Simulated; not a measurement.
# The complex V_C-V_C in C (Fd-3m) at charge +2, part 2 of 2

Aim: the structure, spin and electronic states of V_C-V_C in C (Fd-3m) with charge +2. The model is a cell of 128 host atoms with 2 C taken out.

Plane-wave PAW DFT, PBEsol; relaxation and single points of a defect supercell at fixed charge in a uniform background.

So far: Set-up; Relaxing the atoms, PBEsol.

## 3. Single point

Level of this step: plane-wave PAW DFT, PBEsol; single point of a charged defect supercell on the structure relaxed with PBEsol; PAW set soft_1.

The relaxed structure is kept and the sampling changed to a 2×2×2 shifted mesh. This run also reports how far each state near the gap is spread, and the spin density at the nuclei.

The sampling is now a 2×2×2 shifted mesh.

qp2_M2.point/input.yaml reads:

```yaml
crystal:
  checkpoint: "../qp2_M2.relax.run"
  host: checkpoint
total_charge: 2
basis:
  ecutwfc: 420
  xc_grid: 2
hamiltonian:
  xc: pbesol
  pseudopotentials: { kind: paw, paw: { folder: soft_1 }, xc_functional: pbe }
kpoints:
  mp_grid: { grid: [2, 2, 2], shift: [0.5, 0.5, 0.5] }
magnetization:
  spin_polarized: true
  initial_magnetization: 2
  spin_locking: { lock_magnetization: hard }
scf:
  occupations: { method: fermi_dirac, width: 0.01 }
  max_iter: 100
output:
  forces: true
  eigenvalues: true
  charged_corrections:
    epsilon: 5.87
    static_epsilon: 5.87
    defect_position: [0.40625, 0.53125, 0.53125]
  eigenstates: { localisation: true }
  populations: true
  efg: {}
checkpoint:
  read: "../qp2_M2.relax.run"
  write: "../qp2_M2.point.run"
  compress: false
  write_wavefunctions: false
  write_every: 100000
```

Launch:

```console
dft run input.yaml --threads 4 --pin off --max-ram 15073MiB --backend cpu --events-out ev --progress --plain --runs-dir out
```

Numbers of over 12 decimals in the logs are rounded to 6 here.

Output:

```text
[...]
crystal.checkpoint: the structure is that of <dir>, a `relax` run, at its step 7: its result, under pbesol at a charge of 2 e; 126 atoms read, 0 with a starting moment; crystal.structure_sha256 for this input is
[...]
Crystal: 126 atoms, lattice volume = 718.100 Å³
Basis set: ecut = 420 eV, 14163 PW (Γ), exchange–correlation on 144×144×144 points (8 copies of the dense FFT grid, shifted against one another)
Bands: 378, of which v1, the nominal top of the filled ones, is band 251 counted from 1 (250 counted from 0)
Symmetry: 1 space group operations
[...]
k-points: 4 of 8 (time reversal used)
[...]
Stability of the state it starts from, as read at its close in the collinear treatment: not read negative (Ritz values of 1 − χ₀K, real part plus size of imaginary part, from 0.26 to 0.37, by its mixing steps under no symmetry); [...]
Starting moments: Σ|m| = 2 μB on 126 of 126 sites; this step starts from the density that it was given
[...]
iter 1 solved again at ethr=3.22e-5 eV; its pass at ethr=3.10e-3 eV (dr2=1.62e-1 eV) is discarded
[...]
SCF iter  11: F=-31097.891925 eV  HF=-31097.891925 eV  |F-HF|=7.37e-9  |Δ(HF+E_count)|=   1.13e-9  Δρ=5.11e-7 (↑5.11e-7 ↓3.97e-7)  dr2=9.95e-9  dr2_m=2.50e-10  M=2.000 μB ∫|m|=2.051 μB  ethr=3.91e-12  ⟨swp⟩=3.0  Hψ=5422  notcnv=0
SCF 1 converged in 11 iterations: F = -31097.891925 eV  dr2 = 9.95e-9
[...]
SCF converged after 11 iterations
[...]
Magnetization: 2.0000 μB (252.0000 up, 250.0000 down)
Absolute magnetization: 2.0530 μB (∫|ρ↑−ρ↓|, with the PAW one-centre terms)
[...]
Per-site moments (μB) at R_I (Å): [(0.00463306, 0.633619), (0.00411175, 0.633619), (0.00382002, 0.633840), [... 123 left out ...]
Free energy (F): -31097.891925 eV
[...]
Internal energy: -31097.890457 eV  (E = F + TS)
E sigma→0 (E₀):  -31097.891191 eV
Entropy (-TS):   -0.001468 eV (-0.012 meV/atom)
Fermi energy:    13.281007 (↑ 13.844135, ↓ 12.709864) eV
[...]
--- Forces (eV/Å), atoms counted from 1 ---
  atom   1  C      0.08115540    -0.11872167    -0.11948450
  atom   2  C     -0.08491709     0.10719668     0.10742158
  [... 45 atoms left out ...]
  atom  48  C     -0.12119829     0.18934842     0.00523146
  [... 4 atoms left out ...]
  atom  53  C      0.02756354    -0.13379228    -0.12622209
  atom  54  C      0.02254988     0.20701568    -0.30078782
  [... 4 atoms left out ...]
  atom  59  C     -0.12054425     0.00111336     0.19423522
  atom  60  C      0.01912192    -0.29967877     0.20011991
  [... 16 atoms left out ...]
  atom  77  C     -0.01624233     0.29516947    -0.19896045
  atom  78  C      0.11947849     0.00123811    -0.19496636
  [... 4 atoms left out ...]
  atom  83  C     -0.02417754    -0.20517723     0.29217822
  atom  84  C     -0.02533231     0.13310464     0.12779000
  [... 4 atoms left out ...]
  atom  89  C      0.12277007    -0.19428389     0.00081282
  [... 37 atoms left out ...]
  max |Σ_I F_I| component: 1.67e-5 eV/Å
--- PAW observables at the nuclei: V_zz in 10²¹ V/m², potentials from the cell's mean, atoms counted from 1 ---
  [... 94 lines on atoms farther from the defect left out ...]
  atom  48  C  V_zz =    +0.713828   η = 0.4227   by run symmetry: allowed
            electrostatic potential = -418.619902 V   contact ρ = 860.120900 e/Å³   contact ρ_s (e/Å³): all electrons +0.005738, valence +0.010552
  [... 8 lines on atoms farther from the defect left out ...]
  atom  53  C  V_zz =    +2.592506   η = 0.0026   by run symmetry: allowed
[...]
atom  54  C  V_zz =    +3.160242   η = 0.0702   by run symmetry: allowed
[...]
atom  59  C  V_zz =    +0.715459   η = 0.4203   by run symmetry: allowed
[...]
atom  60  C  V_zz =    +3.161686   η = 0.0697   by run symmetry: allowed
[...]
atom  77  C  V_zz =    +3.162844   η = 0.0696   by run symmetry: allowed
[...]
atom  78  C  V_zz =    +0.716055   η = 0.4185   by run symmetry: allowed
[...]
atom  83  C  V_zz =    +3.161700   η = 0.0696   by run symmetry: allowed
[...]
atom  84  C  V_zz =    +2.592537   η = 0.0024   by run symmetry: allowed
[...]
atom  89  C  V_zz =    +0.715918   η = 0.4191   by run symmetry: allowed
[...]
--- Charged-cell corrections in eV (Makov–Payne, q = +2.000 e, ε = 5.870) ---
[...]
E_corr1          = +1.582420  (monopole, q²α_M/2εL)
[...]
--- Band table (eV; the first three rows and the last of 8) ---
[...]
[... further k-points left out ...]
--- Löwdin populations: 126 sites ---
  site symbol       q [e]    m [muB]
     0      C      3.9735     0.0071
     1      C      3.9739     0.0062
  [... 45 atoms left out ...]
    47      C      3.9649     0.0027
  [... 4 atoms left out ...]
    52      C      3.9685     0.3077
    53      C      3.9573     0.1393
  [... 4 atoms left out ...]
    58      C      3.9649     0.0027
    59      C      3.9572     0.1399
  [... 16 atoms left out ...]
    76      C      3.9571     0.1403
    77      C      3.9649     0.0027
  [... 4 atoms left out ...]
    82      C      3.9572     0.1394
    83      C      3.9686     0.3075
  [... 4 atoms left out ...]
    88      C      3.9649     0.0027
  [... 37 atoms left out ...]
  spilling = 0.003485 (of n_electrons = 502.000000)
```

Run time: 3.7 min. Hardware: 4 threads of Arm Neoverse V2, shared host; peak memory 5.5 GiB; 14 min of CPU time.

Under PBEsol at a 2×2×2 shifted mesh the largest force component on this structure is 0.30 eV/Å, so it isn't at rest in these settings.

States next to the filling edge at the first k-point, on the run's own zero (eigenstates.tsv). The participation number counts the atoms that a state is spread over, of 126; bands count from 0.

| spin | band | energy (eV) | occupation | participation | largest share on | share |
| --- | --- | --- | --- | --- | --- | --- |
| down | 244 | 11.674 | 1.00 | 63.5 | C54 | 0.04 |
| down | 245 | 11.812 | 1.00 | 109.7 | C2 | 0.02 |
| down | 246 | 11.904 | 1.00 | 87.0 | C54 | 0.03 |
| down | 247 | 12.165 | 1.00 | 84.4 | C84 | 0.04 |
| down | 248 | 12.300 | 1.00 | 46.0 | C83 | 0.06 |
| down | 249 | 12.672 | 0.98 | 107.2 | C77 | 0.01 |
| down | 250 | 13.003 | 0.00 | 120.9 | C84 | 0.01 |
| down | 251 | 14.273 | 0.00 | 9.6 | C53 | 0.22 |
| down | 252 | 14.299 | 0.00 | 11.7 | C54 | 0.14 |
| down | 253 | 14.942 | 0.00 | 10.0 | C53 | 0.21 |
| down | 254 | 15.149 | 0.00 | 11.1 | C54 | 0.15 |
| up | 246 | 11.789 | 1.00 | 108.8 | C2 | 0.02 |
| up | 247 | 12.019 | 1.00 | 81.4 | C84 | 0.05 |
| up | 248 | 12.202 | 1.00 | 103.5 | C54 | 0.02 |
| up | 249 | 12.633 | 1.00 | 104.3 | C60 | 0.02 |
| up | 250 | 12.956 | 1.00 | 118.6 | C84 | 0.02 |
| up | 251 | 13.733 | 1.00 | 11.5 | C53 | 0.19 |
| up | 252 | 14.008 | 0.00 | 12.1 | C54 | 0.14 |
| up | 253 | 14.395 | 0.00 | 11.6 | C53 | 0.19 |
| up | 254 | 14.848 | 0.00 | 11.7 | C54 | 0.14 |
| up | 255 | 17.822 | 0.00 | 102.3 | C61 | 0.01 |
| up | 256 | 17.864 | 0.00 | 121.5 | C43 | 0.01 |

Under PBEsol at the first k-point of a 2×2×2 shifted mesh, the highest filled state is spin up, spread over 11 of 126 atoms, and the lowest empty one, 0.73 eV below it, is spin down, spread over 121 of 126 atoms.

Löwdin populations of the atoms near the centre, and their excess over far atoms of the same element, which can also hold differences between inequivalent host sites (the log counts sites from 0):

| atom | distance from the centre (Å) | electrons | excess |
| --- | --- | --- | --- |
| C83 | 2.03 | 3.957 | -0.015 |
| C77 | 2.03 | 3.957 | -0.016 |
| C60 | 2.03 | 3.957 | -0.016 |
| C54 | 2.03 | 3.957 | -0.015 |
| C84 | 2.04 | 3.969 | -0.004 |
| C53 | 2.05 | 3.969 | -0.004 |
| C89 | 2.57 | 3.965 | -0.008 |
| C78 | 2.57 | 3.965 | -0.008 |

The largest moments in the atoms' spheres: C53 0.13, C84 0.13, C77 0.06, C60 0.06, C83 0.06, C54 0.06 μB.

Isotropic hyperfine couplings from the contact spin densities (Fermi contact term with core polarisation, no dipolar part), the largest:

```csv
atom,isotope,distance from the centre (Å),contact spin density (e/Å³),A (MHz)
C53,13C,2.05,0.510,42.5
C84,13C,2.04,0.510,42.5
C60,13C,2.03,0.264,22.0
C77,13C,2.03,0.264,22.0
C54,13C,2.03,0.263,21.9
C83,13C,2.03,0.263,21.9
C21,13C,4.43,0.0870,7.2
C116,13C,4.42,0.0869,7.2
C45,13C,4.06,0.0777,6.5
C51,13C,4.06,0.0776,6.5
```

From the caveats of place-levels on the PBEsol run of this state at a 2×2×2 shifted mesh, each cut to its opening words:

- charge +2 (2 μB): it parts from the run at its places by a charge that spreads by about 2 Å along one vector (1.4 Å or more is wide), by its potential at epsilon 5.87, taken for [...]
- charge +2 (2 μB): its moments are held at its close (magnetization.spin_locking), by a field of 0.567 eV a Bohr magneton, and its energy and levels are of the state that this [...]

## 4. Results

| Property | Result |
| --- | --- |
| charge | +2 |
| total moment | 2.00 μB, locked in the input |
| energy over the lowest state of this charge, uncorrected | 1.08 eV |
| energy gained in the first finished relaxation of this state as set up | 8.56 eV, from the randomly displaced start |
| largest displacement from the ideal sites | 0.12 Å |
| atoms nearest to the centre | C 2.03, C 2.03, C 2.03, C 2.03, C 2.04, C 2.05 Å |
| highest filled state at the first k-point | spin up, spread over 11 of 126 atoms |
| lowest empty state at the first k-point | 0.73 eV below it, spin down, spread over 121 of 126 atoms |

In words: At charge +2 the cell relaxes by 8.56 eV from its start (a figure that depends in part on that start) in its first finished relaxation; after the last one (PBEsol) atoms stand up to 0.12 Å from the ideal sites; at the first k-point the highest filled state is spread over 11 of 126 atoms and the lowest empty one lies 0.73 eV below it. place-levels (PBEsol) holds charge +2 at 0 μB (lowest) and 2 μB (0.96 eV over the lowest), and puts (+2/+1) at 0.00 eV (with band filling) above the valence top, with a gap of 4.02 eV. Another run of this charge, with another spin or start, lies 1.08 eV lower under PBEsol at a 2×2×2 shifted mesh, so this is not the ground state. The energy fell by 8.559 eV from the randomly displaced start; against the sites as typed, C53 ends farthest off, by 0.12 Å, once the mean shift is taken out. Under PBEsol the spin or a carrier reads as spread out; as far as it is, those hyperfine couplings shrink as the cell grows and aren't those of a centre alone. Limits: PBEsol makes the gap too small and tends to spread out bound carriers; force components of up to 0.30 eV/Å remain in a run at the final settings.

[Logs are printed without paths, hosts, clocks, repeated set-up lines and the standing remarks that a program may print on its own settings, such as how far it seeks lower states.]

[Hosts, paths, dates, database ids (printed as entryN), source tags and the programs' standing remarks are cut or masked in the printed files.]

[A defect's name tells the site on which it was built; relaxed atoms can leave that site.]

[For some hosts the program warned that the k-mesh of the response run may be too coarse for force constants and the static dielectric constant; such warnings are not shown here.]
